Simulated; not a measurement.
# InGaP2: band edges against volume, part 3 of 4

Aim: follow the gap, extrema and masses of InGaP2 with volume. The cell was relaxed beforehand at this level; its volume lies 3.8 % under that of the starting entry.

DFT PBEsol, scalar-relativistic, plane waves, PAW.

So far, gap on the ground-state mesh (eV): step 2 (tighter thresholds) 0.657; step 5 (effective masses, V/V0 1.06) 0.381; step 8 (curvature at the band edges, V/V0 1.03) 0.518; step 11 (curvature at the band edges, V/V0 0.97) 0.797.

## 12. Another volume, V/V0 0.94

The next volume of the series.

The cell differs from the one that the last finished run ended in (a 6.890 → 6.814 Å, b 6.890 → 6.814 Å, c 6.890 → 6.814 Å).

Contents of input.yaml:

```yaml
crystal:
  lattice:
    - [1.9586542708, 1.130829732, 6.4274893875]
    - [-1.9586542708, 1.130829732, 6.4274893875]
    - [0.0, -2.2616589796, 6.4274894727]
  atoms:
    - { symbol: In, position: [0.4992830102, 0.4992830102, 0.4992830102] }
    - { symbol: Ga, position: [0.9999420594, 0.9999420594, 0.9999420594] }
    - { symbol: P, position: [0.8806359007, 0.8806359007, 0.8806359007] }
    - { symbol: P, position: [0.3701400297, 0.3701400297, 0.3701400297] }
kpoints:
  mp_grid: { grid: [12, 12, 12] }
hamiltonian:
  xc: pbesol
scf:
  occupations: { method: gaussian, width: 0.02 }
output:
  forces: true
  stress: true
  eigenvalues: true
  write_density: true
  write_potential: true
  elf: true
  volumetric_format: npy
relax:
  adjacent_minimum: "off"
  f_tol: 0.001
  max_steps: 60
  cell: { stress_tol: 0.02, fix: [volume] }
```

The run is started by

```
dft run input.yaml --threads 4 --pin off --max-ram 8192MiB --backend cpu --events-out ev --progress --plain --runs-dir out
```

Numbers of over 12 decimals in the logs are rounded to 6 here.

What it wrote:

```text
[...]
Crystal: 4 atoms, lattice volume = 85.418 Å³
Basis set: ecut = 420 eV, 1701 PW (Γ), FFT grids on a1−a2, a2, −a2+a3, exchange–correlation on 54×96×54 points (8 copies of the dense FFT grid, shifted against one another)
Bands: 22, of which v1, the nominal top of the filled ones, is band 18 counted from 1 (17 counted from 0)
Symmetry: 6 space group operations
[...]
cell:  # Å, volume = 85.4176 Å³
    - [1.956866, 1.129797, 6.439241]
    - [-1.956866, 1.129797, 6.439241]
    - [-1.408648141681444e-19, -2.259594, 6.439241]
  atoms:
    - { symbol: In, position: [0.498749, 0.498749, 0.498749] }
    - { symbol: Ga, position: [1.000311, 1.000311, 1.000311] }
    - { symbol: P, position: [0.881052, 0.881052, 0.881052] }
    - { symbol: P, position: [0.369889, 0.369889, 0.369889] }
[key lines of the parts left out:]
SCF converged after 5 iterations
Free energy (F): -10749.695909 eV
Fermi energy:    8.364933 eV
P = ⅓ Tr σ = 5.2113 GPa (52.113 kbar)
```

It took 54 s on 4 threads of Arm Neoverse V2, shared host; peak memory 0.63 GiB; 3.5 min of CPU time.

The steps of the relaxation:

| step | energy less that of the first step (eV) | largest force component (eV/Å) | pressure (GPa) | volume (Å³) |
| --- | --- | --- | --- | --- |
| 1 | 0.0000 | 0.1095 | 5.31 | 85.42 |
| 2 | -0.0014 | 0.0213 | 5.21 | 85.42 |
| 3 | -0.0015 | 0.0051 | 5.21 | 85.42 |
| 4 | -0.0015 | 0.0011 | 5.21 | 85.42 |
| 5 | -0.0015 | 0.0005 | 5.21 | 85.42 |
| 6* | -0.0015 | 0.0005 | 5.21 | 85.42 |

Relaxation steps marked * repeat the geometry before them on a plane-wave basis chosen anew for their cell, so energy and pressure can jump there.

Forces are held to the 6 operations that the run works with; a distortion that breaks them can't arise in this run.

| conventional cell, symmetrised | before | after | change |
| --- | --- | --- | --- |
| a (Å) | 3.917 | 3.914 | -0.1 % |
| b (Å) | 3.917 | 3.914 | -0.1 % |
| c (Å) | 19.282 | 19.318 | +0.2 % |
| volume (Å³/atom) | 21.35 | 21.35 | -0.0 % |

The atoms that moved most (Å, as changes of fractional coordinates times the final cell):

| atom | dx | dy | dz | length |
| --- | --- | --- | --- | --- |
| In1 | 0.000 | 0.000 | -0.010 | 0.010 |
| P3 | 0.000 | 0.000 | 0.008 | 0.008 |
| Ga2 | 0.000 | 0.000 | 0.007 | 0.007 |

The relaxation ends with a largest force component of 5.0e-4 eV/Å.

## 13. Band mesh and path, band mesh 12×12×12, V/V0 0.94

Contents of input.yaml:

```yaml
crystal:
  lattice:
    - [1.9568662481, 1.1297974168, 6.4392405718]
    - [-1.9568662481, 1.1297974168, 6.4392405718]
    - [0.0, -2.2595943484, 6.4392406569]
  atoms:
    - { symbol: In, position: [0.4987490422, 0.4987490422, 0.4987490422] }
    - { symbol: Ga, position: [1.0003106324, 1.0003106324, 1.0003106324] }
    - { symbol: P, position: [0.8810524424, 0.8810524424, 0.8810524424] }
    - { symbol: P, position: [0.369888883, 0.369888883, 0.369888883] }
kpoints:
  mp_grid: { grid: [12, 12, 12] }
  band_path:
    path:
      - [[0.0, 0.0, 0.0], [-0.5, -0.5, -0.5], [-0.5, -0.18718965, -0.81281035]]
      - [[-0.18718965, 0.18718965, -0.5], [0.0, 0.0, -0.5], [0.0, 0.0, 0.0], [0.0, 0.34359482, -0.34359482]]
      - [[-0.34359482, 0.0, -0.65640518], [-0.5, 0.0, -0.5], [0.0, 0.0, 0.0]]
    npoints: 8
hamiltonian:
  xc: pbesol
scf:
  occupations: { method: gaussian, width: 0.01 }
  n_extra_bands: 10
output:
  eigenvalues: true
  boltztrap: { nscf_kmesh: [12, 12, 12] }
checkpoint:
  read: start.run
  write: ck
  compress: false
  write_wavefunctions: false
  write_every: 100000
```

What it wrote:

```text
[...]
Warning: checkpoint.read: basis.fft_grid_basis: the saved state records [[1, -1, 0], [0, 1, 0], [0, -1, 1]]; without it this run's FFT boxes would lie on [[1, 0, -1], [0, 1, -1], [0, 0, 1]]; this run lays them on the saved basis, on which the saved density and orbitals are stored
[...]
Crystal: 4 atoms, lattice volume = 85.418 Å³
Basis set: ecut = 420 eV, 1701 PW (Γ), FFT grids on a1−a2, a2, −a2+a3
[...]
--- Band table (eV; the first three rows and the last of 189) ---
  k-point 0: bands = [... 14 lower, 6.4876, 7.6238, 7.8965, 7.8965, 8.8331, 9.7518, 11.5447, 11.5447, ... 6 higher]
  k-point 1: bands = [... 14 lower, 6.3827, 7.1637, 7.5504, 7.7131, 9.4238, 10.1888, 11.4204, 11.8018, ... 6 higher]
  k-point 2: bands = [... 14 lower, 5.9734, 6.1267, 7.1923, 7.2904, 10.0609, 10.7641, 11.2764, 12.1608, ... 6 higher]
  k-point 188: bands = [... 14 lower, 6.7010, 6.7010, 7.4791, 7.4791, 9.1827, 10.4780, 12.0386, 12.0386, ... 6 higher]
[key lines of the parts left out:]
SCF converged after 3 iterations
Free energy (F): -10749.695909 eV
Fermi energy:    8.364821 eV
```

The job ended after 18 s (4 threads; peak memory 0.64 GiB).

Electronic bands along the path, in eV, zero at the Fermi level of the run; v1 is the highest filled band, c1 the lowest empty one:

| point | v4 | v3 | v2 | v1 | c1 | c2 | c3 | c4 |
| --- | --- | --- | --- | --- | --- | --- | --- | --- |
| Γ | -1.88 | -0.74 | -0.47 | -0.47 | 0.47 | 1.39 | 3.18 | 3.18 |
| halfway | -1.79 | -1.79 | -0.67 | -0.67 | 0.75 | 2.00 | 3.44 | 3.44 |
| T | -1.66 | -1.66 | -0.89 | -0.89 | 0.82 | 2.11 | 3.67 | 3.67 |
| halfway | -3.33 | -3.19 | -2.31 | -1.97 | 2.09 | 2.58 | 2.99 | 3.66 |
| H2 | -4.61 | -4.21 | -2.91 | -2.68 | 1.94 | 2.06 | 4.37 | 4.79 |
| jump to H0 | -4.61 | -4.21 | -2.91 | -2.68 | 1.94 | 2.06 | 4.37 | 4.79 |
| halfway | -4.46 | -4.17 | -3.20 | -2.80 | 3.04 | 3.29 | 3.54 | 4.19 |
| L | -3.96 | -3.83 | -3.00 | -2.29 | 1.29 | 2.30 | 3.96 | 4.10 |
| halfway | -3.60 | -2.54 | -1.74 | -1.54 | 1.71 | 2.61 | 2.94 | 4.58 |
| Γ | -1.88 | -0.74 | -0.47 | -0.47 | 0.47 | 1.39 | 3.18 | 3.18 |
| halfway | -4.05 | -3.30 | -2.65 | -1.17 | 2.42 | 3.20 | 3.53 | 3.96 |
| S0 | -4.75 | -4.13 | -3.04 | -2.65 | 1.68 | 3.09 | 3.51 | 4.77 |
| jump to S2 | -4.75 | -4.13 | -3.04 | -2.65 | 1.68 | 3.09 | 3.51 | 4.77 |
| halfway | -4.16 | -3.21 | -2.80 | -2.11 | 1.14 | 1.97 | 2.53 | 3.56 |
| F | -3.40 | -3.38 | -1.80 | -1.63 | 0.68 | 0.96 | 1.41 | 4.02 |
| halfway | -3.69 | -2.76 | -1.33 | -1.15 | 1.22 | 1.93 | 3.85 | 4.07 |
| Γ | -1.88 | -0.74 | -0.47 | -0.47 | 0.47 | 1.39 | 3.18 | 3.18 |

The path shows a direct gap of 0.94 eV (valence top at Γ, conduction bottom at Γ).

## 14. Effective masses, V/V0 0.94

input.yaml, the sections that differ from step 13:

```yaml
kpoints:
  mp_grid: { grid: [12, 12, 12] }
output:
  eigenvalues: true
  eigenstates:
    kpoints:
      - [0.0, 0.0, 0.0]
      - [0.002491559, -0.002491559, 0.0]
      - [0.001438503, 0.001438503, -0.002877005]
      - [0.008198696, 0.008198696, 0.008198696]
      - [0.002778974, -0.000744624, -0.00203435]
      - [0.000744624, -0.002778974, 0.00203435]
      - [0.007559152, 0.004035555, 0.005797353]
      - [-0.004035555, -0.007559152, -0.005797353]
      [... 151 more points cut here ...]
# crystal, hamiltonian, scf, checkpoint: as in step 13
```

What it wrote:

```text
[...]
Crystal: 4 atoms, lattice volume = 85.418 Å³
Basis set: ecut = 420 eV, 1701 PW (Γ), FFT grids on a1−a2, a2, −a2+a3
Bands: 28, of which v1, the nominal top of the filled ones, is band 18 counted from 1 (17 counted from 0)
Symmetry: 6 space group operations
[...]
k-points: 189 of 1728 (time reversal used)
[...]
--- Band table (eV; the first three rows and the last of 189) ---
  k-point 0: bands = [... 14 lower, 6.4876, 7.6238, 7.8965, 7.8965, 8.8331, 9.7518, 11.5447, 11.5447, ... 6 higher]
  k-point 1: bands = [... 14 lower, 6.3827, 7.1637, 7.5504, 7.7131, 9.4238, 10.1888, 11.4204, 11.8018, ... 6 higher]
  k-point 2: bands = [... 14 lower, 5.9734, 6.1267, 7.1923, 7.2904, 10.0609, 10.7641, 11.2764, 12.1608, ... 6 higher]
  k-point 188: bands = [... 14 lower, 6.7010, 6.7010, 7.4791, 7.4791, 9.1827, 10.4780, 12.0386, 12.0386, ... 6 higher]
[key lines of the parts left out:]
SCF converged after 3 iterations
Free energy (F): -10749.695909 eV
Fermi energy:    8.364821 eV
```

Elapsed: 16 s, on 4 threads; peak memory 0.64 GiB; 63 s of CPU time.

Principal masses from central differences at 0.008 and 0.03 1/Å; none where several bands meet, where no mass tensor could be fitted or where the gap at the point is too small for a parabola. Band extrema:

| band | point | k1 | k2 | k3 | valleys in the zone | degeneracy | E - E_VBM (eV) | direct gap there (eV) | m1 (m_e) | m2 (m_e) | m3 (m_e) | DOS mass of one valley (m_e) | conductivity mass (m_e) | non-parabolicity (1/eV) |
| --- | --- | --- | --- | --- | --- | --- | --- | --- | --- | --- | --- | --- | --- | --- |
| conduction | Γ | 0 | 0 | 0 | 1 | 1 | 0.9366 | 0.9366 | 0.0971 | 0.0971 | 0.183 | 0.12 | 0.115 | 1.2 |
| conduction | F | 0 | -0.5 | -0.5 | 3 | 1 | 1.148 | 2.314 | 0.157 | 0.302 | 4.76 | 0.608 | 0.303 | - |
| valence | Γ | 0 | 0 | 0 | 1 | 2 | 0 | 0.9366 | - | - | - | - | - | - |

At V/V0 = 0.94 the gap is 0.94 eV, from Γ to Γ, against 0.80 eV (Γ to Γ) at 0.97.

## 15. Another volume, V/V0 0.9

The next volume of the series.

The cell differs from the one that the last finished run ended in (a 6.824 → 6.716 Å, b 6.824 → 6.716 Å, c 6.824 → 6.716 Å).

Contents of input.yaml:

```yaml
crystal:
  lattice:
    - [1.9304682761, 1.114556538, 6.3349946657]
    - [-1.9304682761, 1.114556538, 6.3349946657]
    - [0.0, -2.2291125986, 6.3349947497]
  atoms:
    - { symbol: In, position: [0.4992830102, 0.4992830102, 0.4992830102] }
    - { symbol: Ga, position: [0.9999420594, 0.9999420594, 0.9999420594] }
    - { symbol: P, position: [0.8806359007, 0.8806359007, 0.8806359007] }
    - { symbol: P, position: [0.3701400297, 0.3701400297, 0.3701400297] }
kpoints:
  mp_grid: { grid: [12, 12, 12] }
hamiltonian:
  xc: pbesol
scf:
  occupations: { method: gaussian, width: 0.02 }
output:
  forces: true
  stress: true
  eigenvalues: true
  write_density: true
  write_potential: true
  elf: true
  volumetric_format: npy
relax:
  adjacent_minimum: "off"
  f_tol: 0.001
  max_steps: 60
  cell: { stress_tol: 0.02, fix: [volume] }
```

What it wrote:

```text
[...]
Crystal: 4 atoms, lattice volume = 81.783 Å³
Basis set: ecut = 420 eV, 1617 PW (Γ), FFT grids on a1−a2, a2, −a2+a3, exchange–correlation on 54×90×54 points (8 copies of the dense FFT grid, shifted against one another)
Bands: 22, of which v1, the nominal top of the filled ones, is band 18 counted from 1 (17 counted from 0)
Symmetry: 6 space group operations
[...]
--- Relaxed structure (5 steps of the walk, 5 accepted, 1 SCFs on fresh bases) ---
[...]
cell:  # Å, volume = 81.7828 Å³
    - [1.927239, 1.112692, 6.356242]
    - [-1.927239, 1.112692, 6.356242]
    - [0, -2.225384, 6.356242]
  atoms:
    - { symbol: In, position: [0.498338, 0.498338, 0.498338] }
    - { symbol: Ga, position: [1.000572, 1.000572, 1.000572] }
    - { symbol: P, position: [0.881386, 0.881386, 0.881386] }
    - { symbol: P, position: [0.369706, 0.369706, 0.369706] }
[key lines of the parts left out:]
SCF converged after 6 iterations
Free energy (F): -10749.527861 eV
Fermi energy:    9.064085 eV
P = ⅓ Tr σ = 9.7708 GPa (97.708 kbar)
```

It took 52 s on 4 threads; peak memory 0.62 GiB; 3.4 min of CPU time.

The relaxation ends with a largest force component of 8.3e-4 eV/Å.

## 16. Bands over the whole zone, band mesh 12×12×12, V/V0 0.9

Contents of input.yaml:

```yaml
crystal:
  lattice:
    - [1.9272390317, 1.1126921334, 6.3562420406]
    - [-1.9272390317, 1.1126921334, 6.3562420406]
    - [0.0, -2.2253837878, 6.3562421245]
  atoms:
    - { symbol: In, position: [0.4983377184, 0.4983377184, 0.4983377184] }
    - { symbol: Ga, position: [1.0005719647, 1.0005719647, 1.0005719647] }
    - { symbol: P, position: [0.8813857575, 0.8813857575, 0.8813857575] }
    - { symbol: P, position: [0.3697055594, 0.3697055594, 0.3697055594] }
kpoints:
  mp_grid: { grid: [12, 12, 12] }
  band_path:
    path:
      - [[0.0, 0.0, 0.0], [-0.5, -0.5, -0.5], [-0.5, -0.18709617, -0.81290383]]
      - [[-0.18709617, 0.18709617, -0.5], [0.0, 0.0, -0.5], [0.0, 0.0, 0.0], [0.0, 0.34354808, -0.34354808]]
      - [[-0.34354808, 0.0, -0.65645192], [-0.5, 0.0, -0.5], [0.0, 0.0, 0.0]]
    npoints: 8
hamiltonian:
  xc: pbesol
scf:
  occupations: { method: gaussian, width: 0.01 }
  n_extra_bands: 10
output:
  eigenvalues: true
  boltztrap: { nscf_kmesh: [12, 12, 12] }
checkpoint:
  read: start.run
  write: ck
  compress: false
  write_wavefunctions: false
  write_every: 100000
```

What it wrote:

```text
[...]
Crystal: 4 atoms, lattice volume = 81.783 Å³
Basis set: ecut = 420 eV, 1617 PW (Γ), FFT grids on a1−a2, a2, −a2+a3
Bands: 28, of which v1, the nominal top of the filled ones, is band 18 counted from 1 (17 counted from 0)
Symmetry: 6 space group operations
[...]
k-points: 189 of 1728 (time reversal used)
[...]
--- Band table (eV; the first three rows and the last of 189) ---
  k-point 0: bands = [... 14 lower, 7.0051, 8.2152, 8.5305, 8.5305, 9.6516, 10.5349, 12.1198, 12.1198, ... 6 higher]
  k-point 1: bands = [... 14 lower, 6.8918, 7.8085, 8.1418, 8.3337, 10.2103, 10.9510, 11.9978, 12.3927, ... 6 higher]
  k-point 2: bands = [... 14 lower, 6.5863, 6.6166, 7.7661, 7.8844, 10.7753, 11.4879, 11.8936, 12.7816, ... 6 higher]
  k-point 188: bands = [... 14 lower, 7.2189, 7.2189, 8.0936, 8.0936, 9.9048, 11.2513, 12.6198, 12.6198, ... 6 higher]
[key lines of the parts left out:]
SCF converged after 3 iterations
Free energy (F): -10749.527860 eV
Fermi energy:    9.064142 eV
```

The job ended after 18 s (4 threads; peak memory 0.62 GiB).

The electronic bands at the labelled points (eV, zero at the Fermi level of the run; v1 is the highest filled band, c1 the lowest empty one):

| point | v4 | v3 | v2 | v1 | c1 | c2 | c3 | c4 |
| --- | --- | --- | --- | --- | --- | --- | --- | --- |
| Γ | -2.06 | -0.85 | -0.53 | -0.53 | 0.59 | 1.47 | 3.06 | 3.06 |
| halfway | -1.97 | -1.97 | -0.74 | -0.74 | 0.79 | 2.11 | 3.32 | 3.32 |
| T | -1.84 | -1.84 | -0.97 | -0.97 | 0.84 | 2.19 | 3.56 | 3.56 |
| halfway | -3.61 | -3.44 | -2.52 | -2.12 | 2.00 | 2.46 | 3.03 | 3.62 |
| H2 | -4.96 | -4.49 | -3.14 | -2.92 | 1.81 | 1.94 | 4.38 | 4.81 |
| jump to H0 | -4.96 | -4.49 | -3.14 | -2.92 | 1.81 | 1.94 | 4.38 | 4.81 |
| halfway | -4.80 | -4.46 | -3.47 | -3.02 | 2.99 | 3.26 | 3.44 | 4.19 |
| L | -4.25 | -4.11 | -3.27 | -2.46 | 1.13 | 2.23 | 3.94 | 4.07 |
| halfway | -3.74 | -2.77 | -1.90 | -1.67 | 1.61 | 2.57 | 2.92 | 4.57 |
| Γ | -2.06 | -0.85 | -0.53 | -0.53 | 0.59 | 1.47 | 3.06 | 3.06 |
| halfway | -4.25 | -3.57 | -2.85 | -1.29 | 2.47 | 3.15 | 3.44 | 3.91 |
| S0 | -5.11 | -4.41 | -3.29 | -2.88 | 1.53 | 3.05 | 3.41 | 4.80 |
| jump to S2 | -5.11 | -4.41 | -3.29 | -2.88 | 1.53 | 3.05 | 3.41 | 4.80 |
| halfway | -4.48 | -3.46 | -2.99 | -2.30 | 0.97 | 1.97 | 2.45 | 3.41 |
| F | -3.67 | -3.64 | -1.98 | -1.77 | 0.53 | 0.85 | 1.33 | 3.90 |
| halfway | -3.91 | -3.00 | -1.48 | -1.26 | 1.19 | 1.86 | 3.80 | 4.00 |
| Γ | -2.06 | -0.85 | -0.53 | -0.53 | 0.59 | 1.47 | 3.06 | 3.06 |

On this path the gap is indirect, 1.07 eV, with the valence top at Γ and the conduction bottom at F. The least direct gap is 1.12 eV.

## 17. Effective masses, V/V0 0.9

input.yaml, the sections that differ from step 16:

```yaml
kpoints:
  mp_grid: { grid: [12, 12, 12] }
output:
  eigenvalues: true
  eigenstates:
    kpoints:
      - [0.0, -0.5, -0.5]
      - [0.002453837, -0.502453837, -0.5]
      - [0.001416724, -0.498583276, -0.502833447]
      - [0.008093019, -0.491906981, -0.491906981]
      - [0.0027369, -0.50073335, -0.502003549]
      - [0.00073335, -0.5027369, -0.497996451]
      - [0.007457753, -0.496012496, -0.494277372]
      - [-0.003987504, -0.507457753, -0.505722628]
      [... 204 more points cut here ...]
# crystal, hamiltonian, scf, checkpoint: as in step 16
```

What it wrote:

```text
[...]
Crystal: 4 atoms, lattice volume = 81.783 Å³
Basis set: ecut = 420 eV, 1617 PW (Γ), FFT grids on a1−a2, a2, −a2+a3
Bands: 28, of which v1, the nominal top of the filled ones, is band 18 counted from 1 (17 counted from 0)
Symmetry: 6 space group operations
[...]
k-points: 189 of 1728 (time reversal used)
[...]
--- Band table (eV; the first three rows and the last of 189) ---
  k-point 0: bands = [... 14 lower, 7.0051, 8.2152, 8.5305, 8.5305, 9.6516, 10.5349, 12.1198, 12.1198, ... 6 higher]
  k-point 1: bands = [... 14 lower, 6.8918, 7.8085, 8.1418, 8.3337, 10.2103, 10.9510, 11.9978, 12.3927, ... 6 higher]
  k-point 2: bands = [... 14 lower, 6.5863, 6.6166, 7.7661, 7.8844, 10.7753, 11.4879, 11.8936, 12.7816, ... 6 higher]
  k-point 188: bands = [... 14 lower, 7.2189, 7.2189, 8.0936, 8.0936, 9.9048, 11.2513, 12.6198, 12.6198, ... 6 higher]
[key lines of the parts left out:]
SCF converged after 3 iterations
Free energy (F): -10749.527860 eV
Fermi energy:    9.064142 eV
```

Run time: 17 s. Hardware: 4 threads; peak memory 0.62 GiB; 69 s of CPU time.

Principal masses from central differences at 0.008 and 0.03 1/Å; none where several bands meet, where no mass tensor could be fitted or where the gap at the point is too small for a parabola. Band extrema:

| band | point | k1 | k2 | k3 | valleys in the zone | degeneracy | E - E_VBM (eV) | direct gap there (eV) | m1 (m_e) | m2 (m_e) | m3 (m_e) | DOS mass of one valley (m_e) | conductivity mass (m_e) | non-parabolicity (1/eV) |
| --- | --- | --- | --- | --- | --- | --- | --- | --- | --- | --- | --- | --- | --- | --- |
| conduction | F | 0 | -0.5 | -0.5 | 3 | 1 | 1.067 | 2.308 | - | - | - | - | - | - |
| conduction | (0.04,0.51,0.51) | 0.0391 | -0.4861 | -0.4861 | 6 | 1 | 1.068 | 2.306 | 0.19 | 0.297 | 3.64 | 0.59 | 0.337 | - |
| conduction | Γ | 0 | 0 | 0 | 1 | 1 | 1.121 | 1.121 | 0.115 | 0.115 | 0.275 | 0.154 | 0.143 | 0.88 |
| valence | Γ | 0 | 0 | 0 | 1 | 2 | 0 | 1.121 | - | - | - | - | - | - |

At V/V0 = 0.9 the gap is 1.07 eV, from Γ to F, against 0.94 eV (Γ to Γ) at 0.94.

## 18. Another volume, V/V0 0.85

The next volume of the series.

The cell differs from the one that the last finished run ended in (a 6.735 → 6.589 Å, b 6.735 → 6.589 Å, c 6.735 → 6.589 Å).

Contents of input.yaml:

```yaml
crystal:
  lattice:
    - [1.8940356155, 1.0935221286, 6.2154378134]
    - [-1.8940356155, 1.0935221286, 6.2154378134]
    - [0.0, -2.1870437888, 6.2154378958]
  atoms:
    - { symbol: In, position: [0.4992830102, 0.4992830102, 0.4992830102] }
    - { symbol: Ga, position: [0.9999420594, 0.9999420594, 0.9999420594] }
    - { symbol: P, position: [0.8806359007, 0.8806359007, 0.8806359007] }
    - { symbol: P, position: [0.3701400297, 0.3701400297, 0.3701400297] }
kpoints:
  mp_grid: { grid: [12, 12, 12] }
hamiltonian:
  xc: pbesol
scf:
  occupations: { method: gaussian, width: 0.02 }
output:
  forces: true
  stress: true
  eigenvalues: true
relax:
  adjacent_minimum: "off"
  f_tol: 0.001
  max_steps: 60
  cell: { stress_tol: 0.02, fix: [volume] }
```

What it wrote:

```text
[...]
Crystal: 4 atoms, lattice volume = 77.239 Å³
Basis set: ecut = 420 eV, 1509 PW (Γ), FFT grids on a1−a3, a2−a3, a3, exchange–correlation on 54×54×90 points (8 copies of the dense FFT grid, shifted against one another)
Bands: 22, of which v1, the nominal top of the filled ones, is band 18 counted from 1 (17 counted from 0)
Symmetry: 6 space group operations
[...]
--- Relaxed structure (5 steps of the walk, 5 accepted, 1 SCFs on fresh bases) ---
[...]
cell:  # Å, volume = 77.2394 Å³
    - [1.888566, 1.090364, 6.251494]
    - [-1.888566, 1.090364, 6.251494]
    - [0, -2.180728, 6.251494]
  atoms:
    - { symbol: In, position: [0.497744, 0.497744, 0.497744] }
    - { symbol: Ga, position: [1.000908, 1.000908, 1.000908] }
    - { symbol: P, position: [0.881880, 0.881880, 0.881880] }
    - { symbol: P, position: [0.369468, 0.369468, 0.369468] }
[key lines of the parts left out:]
SCF converged after 6 iterations
Free energy (F): -10749.151923 eV
Fermi energy:    9.868639 eV
P = ⅓ Tr σ = 17.0790 GPa (170.790 kbar)
```

Elapsed: 44 s, on 4 threads; peak memory 0.6 GiB.

The relaxation ends with a largest force component of 2.4e-4 eV/Å.

(Part 3 of 4 ends here.)

[Launcher and loader lines and one remark on files are left out of these logs.]

[Logs are printed without paths, hosts, clocks, repeated set-up lines and the standing remarks that a program may print on its own settings, such as how far it seeks lower states.]

[Hosts, paths, dates, database ids (printed as entryN), source tags and the programs' standing remarks are cut or masked in the printed files.]
